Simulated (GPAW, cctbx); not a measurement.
## How far are the atoms of TiAl from free atoms?

Question: what cutoff and k-mesh do the bonding changes in the structure factors of TiAl need?

**The experiment.** Quantitative convergent-beam electron diffraction near zone axes, 10 to 20 patterns a value, Debye–Waller factors refined with them and taken out (X. Sang, A. Kulovits, G. Wang and J. Wiezorek, arXiv:1210.6381 (2012)). Static X-ray structure factors in e per cell (indices of the two-atom cell; the paper's 001, 110, 111, 002 and 200 of the four-atom cell): 001 8.017 ± 0.007, 100 7.16 ± 0.04, 101 24.3 ± 0.01, 002 22.99 ± 0.04, 110 22.67 ± 0.01.

The cell is fixed at the measured lattice constants. All numbers below are calculated, apart from the measured values cited.

Structure: P4/mmm (no. 123), a = 2.8320 Å, b = 2.8320 Å, c = 4.0700 Å, α = 90.00°, β = 90.00°, γ = 90.00°.

| atom | mult. | x | y | z |
| --- | --- | --- | --- | --- |
| Ti1 | 1 | 0 | 0 | 0 |
| Al1 | 1 | 1/2 | 1/2 | 1/2 |

## Step 1: Density and charge transfer

X-rays see the whole electron density, so the PAW density is rebuilt with its core regions. Subtracting spherical free atoms from the same code cancels the cores and leaves the deformation density Δρ, the part due to bonding.

Settings: PBE, 900 eV, 17×17×12 k-points (along the axes of the calculation cell), Fermi–Dirac width 0.05 eV; primitive cell of 2 atoms.

```console
$ OMP_NUM_THREADS=1 mpirun -n 4 gpaw python run.py > gpaw.log
```

```text
|iter:   1|       0s |  -11.432294 | +0.19 |       |
|iter:   2|       5s |  -11.388940 | -2.20 | -1.17 |
|iter:   3|       9s |  -11.246598 | -1.27 | -1.21 |
...
|iter:   7|      26s |  -11.254512c| -5.65 | -3.39 |
|iter:   8|      30s |  -11.254514c| -6.62 | -3.79 |
|iter:   9|      35s |  -11.254514c| -7.90c| -4.70c|
```

```text
grid (40, 40, 60)  electrons 35.000  moved by bonding 0.393 e
deformation density beyond 0.5 A of the nuclei: max 0.246, min -0.309 e/A^3
atom        x       y       z   Voronoi charge  moment
Ti1    0.0000  0.0000  0.0000      0.003       0.00
Al2    0.5000  0.5000  0.5000     -0.003       0.00
mean inner potential of superposed free atoms 20.810 V
total magnetic moment 0.000 muB
```

Deformation density in a plane through the shortest contact of the Ti atom at the origin, in 0.01 e/Å³ (clipped at ±99); x from -1.6 to 4.4 Å, y from 2.4 down to -2.4 Å:

```text
  2   1  -3 -21  29 -20  -3   1   1  -3 -20  29 -21  -3   1   2
  1   1  -2  -2   8  -2  -2   1   1  -2  -2   8  -2  -2   1   1
  2   2   1   2   4   2   1   2   2   1   2   4   2   1   2   2
  2   2   1   2   4   2   1   2   2   1   2   4   2   1   2   2
  1   1  -3  -2   9  -3  -3   1   1  -3  -3   9  -2  -3   1   1
  2   2  -3 -23   . -22  -2   2   2  -2 -22   . -23  -3   2   2
  4   4  10   .   .   .   9   4   4   9   .   .   .  10   4   4
  2   2  -3 -23   . -22  -2   2   2  -2 -22   . -23  -3   2   2
  1   1  -3  -2   9  -3  -3   1   1  -3  -3   9  -2  -3   1   1
  2   2   1   2   4   2   1   2   2   1   2   4   2   1   2   2
  2   2   1   2   4   2   1   2   2   1   2   4   2   1   2   2
  1   1  -2  -2   8  -2  -2   1   1  -2  -2   8  -2  -2   1   1
  2   1  -3 -21  29 -20  -3   1   1  -3 -20  29 -21  -3   1   2
```

Atoms in or within 0.15 Å of the plane: Ti (2.8, 0.0), Ti (0.0, 0.0) Å. Dots mark points within about 0.45 Å of a nucleus; large values next to them are atomic features.

Hardly any net charge crosses the Voronoi midplanes, which need not mean no transfer: free-atom tails already reach into the neighbours' cells. Along the shortest contact from the Ti atom at the map's origin, Ti–Ti at 2.83 Å, Δρ is +0.04 e/Å³ at the midpoint; the highest value on the line, +0.26, lies at the edge of the range, 0.5 Å from Ti, and is an atomic rather than a bond feature: little piles up between the atoms, as is usual in a metallic crystal, which this run finds. At the midpoints of other shortest contacts it is +0.02 (Al–Al, 2.83 Å) and +0.01 (Ti–Al, 2.85 Å) e/Å³. Point values carry grid noise of about 0.01 e/Å³. The run needed 9 iterations, 51 s on 4 cores of Arm Neoverse N1 (shared host), peak memory 1 GiB.

## Step 2: Structure factors

The Fourier components of Δρ, added to those of the free atoms, give the static X-ray structure factors; the Mott–Bethe relation turns them into the Fourier components V of the potential that fast electrons feel.

```text
static structure factors of the conventional cell: F in electrons, V (Mott-Bethe) in volts
   h  k  l      d  |F| table  |F| free   |F| DFT   change   |V| free  |V| DFT  change %
   0  0  1  4.0700     7.910     7.895     8.007    0.112     2.569    2.310    -10.1
   1  0  0  2.8320     7.224     7.163     7.087   -0.076     2.069    2.155      4.1
   1  0  1  2.3246    24.523    24.471    24.322   -0.149     7.989    8.102      1.4
   0  0  2  2.0350    23.211    23.161    23.041   -0.121     6.884    6.954      1.0
   1  1  0  2.0025    23.046    22.998    22.772   -0.226     6.758    6.886      1.9
   1  1  1  1.7968     5.658     5.646     5.621   -0.025     1.520    1.532      0.7
   1  0  2  1.6526     5.288     5.291     5.348    0.057     1.422    1.400     -1.5
   1  1  2  1.4273    19.257    19.237    19.249    0.012     4.509    4.506     -0.1
   2  0  0  1.4160    19.161    19.141    19.241    0.099     4.465    4.437     -0.6
   0  0  3  1.3567     4.415     4.446     4.440   -0.006     1.177    1.179      0.1
   2  0  1  1.3374     4.355     4.388     4.402    0.013     1.158    1.155     -0.3
   2  1  0  1.2665     4.137     4.176     4.106   -0.070     1.087    1.102      1.4
```

The largest X-ray change is -0.23 e on 110, 1.0 % of |F|. For electrons V goes as (Z − F)/g², so a change of F counts against Z − F, which is small at low angle and wherever the atoms' terms cancel: |V| of 001 moves by -10.1 % (2.57 to 2.31 V) against +1.4 % in |F|. The last three rows still change by up to 0.07 e; the table stops while the angles are still low. The tabulated Hartree–Fock atoms differ from the free DFT atoms by up to 0.06 e, so the choice of reference atom matters too.

Against the measurement (e per cell):

```
hkl  measured   s.u.  free atoms     PBE   error
001     8.017  0.007       7.895   8.007  -0.010
100      7.16   0.04       7.163   7.087  -0.073
101      24.3   0.01      24.471  24.322  +0.022
002     22.99   0.04      23.161  23.041  +0.051
110     22.67   0.01      22.998  22.772  +0.102
```

R = Σ|ΔF|/ΣF goes from 0.93 % for free atoms to 0.30 % with bonding; the worst miss is 110, +0.102 e, 10.2 s.u.

## Step 3: Convergence

Cheaper settings are set against the first, tightest run to find what the result needs. Some rows differ from it in more than one setting, so each label gives them all, and single effects show between rows that share the rest.

| run | ΔF 110 (e) | ΔF 101 (e) | ΔF 002 (e) | q(Al) (e) | moved (e) | R vs measured (%) | time |
| --- | --- | --- | --- | --- | --- | --- | --- |
| 900 eV 17×17×12 | -0.226 | -0.149 | -0.121 | -0.003 | 0.393 | 0.30 | 51 s |
| 200 eV 14×14×10 | -0.244 | -0.166 | -0.138 | -0.020 | 0.398 | 0.27 | 13 s |
| 300 eV 14×14×10 | -0.231 | -0.154 | -0.125 | -0.005 | 0.394 | 0.29 | 14 s |
| 400 eV 14×14×10 | -0.227 | -0.151 | -0.121 | -0.004 | 0.394 | 0.30 | 18 s |
| 550 eV 14×14×10 | -0.226 | -0.150 | -0.121 | -0.003 | 0.393 | 0.30 | 24 s |
| 700 eV 2×2×2 | -0.303 | -0.178 | -0.037 | -0.006 | 0.459 | 0.32 | 7.8 s |
| 700 eV 4×4×3 | -0.224 | -0.144 | -0.153 | -0.009 | 0.385 | 0.29 | 8.1 s |
| 700 eV 6×6×4 | -0.229 | -0.153 | -0.122 | -0.008 | 0.389 | 0.31 | 11 s |
| 700 eV 9×9×7 | -0.227 | -0.150 | -0.117 | -0.002 | 0.394 | 0.31 | 15 s |
| 700 eV 14×14×10 width 0.2 | -0.215 | -0.150 | -0.131 | -0.001 | 0.379 | 0.30 | 33 s |
| 700 eV 14×14×10 width 0.5 | -0.183 | -0.140 | -0.147 | +0.006 | 0.333 | 0.31 | 34 s |

Within 0.01 e of the base on all three: 700 eV 6×6×4, 300 eV 14×14×10, 700 eV 9×9×7, 400 eV 14×14×10 and 550 eV 14×14×10; the cheapest takes 0.22 of the base's time. The largest error, 0.084 e, comes with 700 eV 2×2×2. The moved charge is off by up to 17 % among these runs. Times are from shared hosts.

## Step 4: Answer

Bonding moves 0.39 e in the primitive cell of TiAl and changes the structure factors of the conventional cell in the table above by at most 0.23 e (110, 1.0 %), and among reflections above 2 % of the strongest by up to 1.7 % (210). That takes R against the measured values from 0.93 to 0.30 %, though 100 gets worse. The shortest bond, Ti–Ti, has Δρ = +0.04 e/Å³ at its midpoint, with no localised bond charge. Within 0.01 e of the base on all three: 700 eV 6×6×4, 300 eV 14×14×10, 700 eV 9×9×7, 400 eV 14×14×10 and 550 eV 14×14×10; the cheapest takes 0.22 of the base's time. The largest error, 0.084 e, comes with 700 eV 2×2×2. The moved charge is off by up to 17 % among these runs. Limits: static density, frozen cores, no spin–orbit coupling.

[Outputs are excerpts: Python notices, other lines and further rows are left out; steps that failed or that the build refused (PBEsol, TPSS) are not shown.]

[Logs are printed without paths, hosts, clocks, repeated set-up lines and the standing remarks that a program may print on its own settings, such as how far it seeks lower states.]
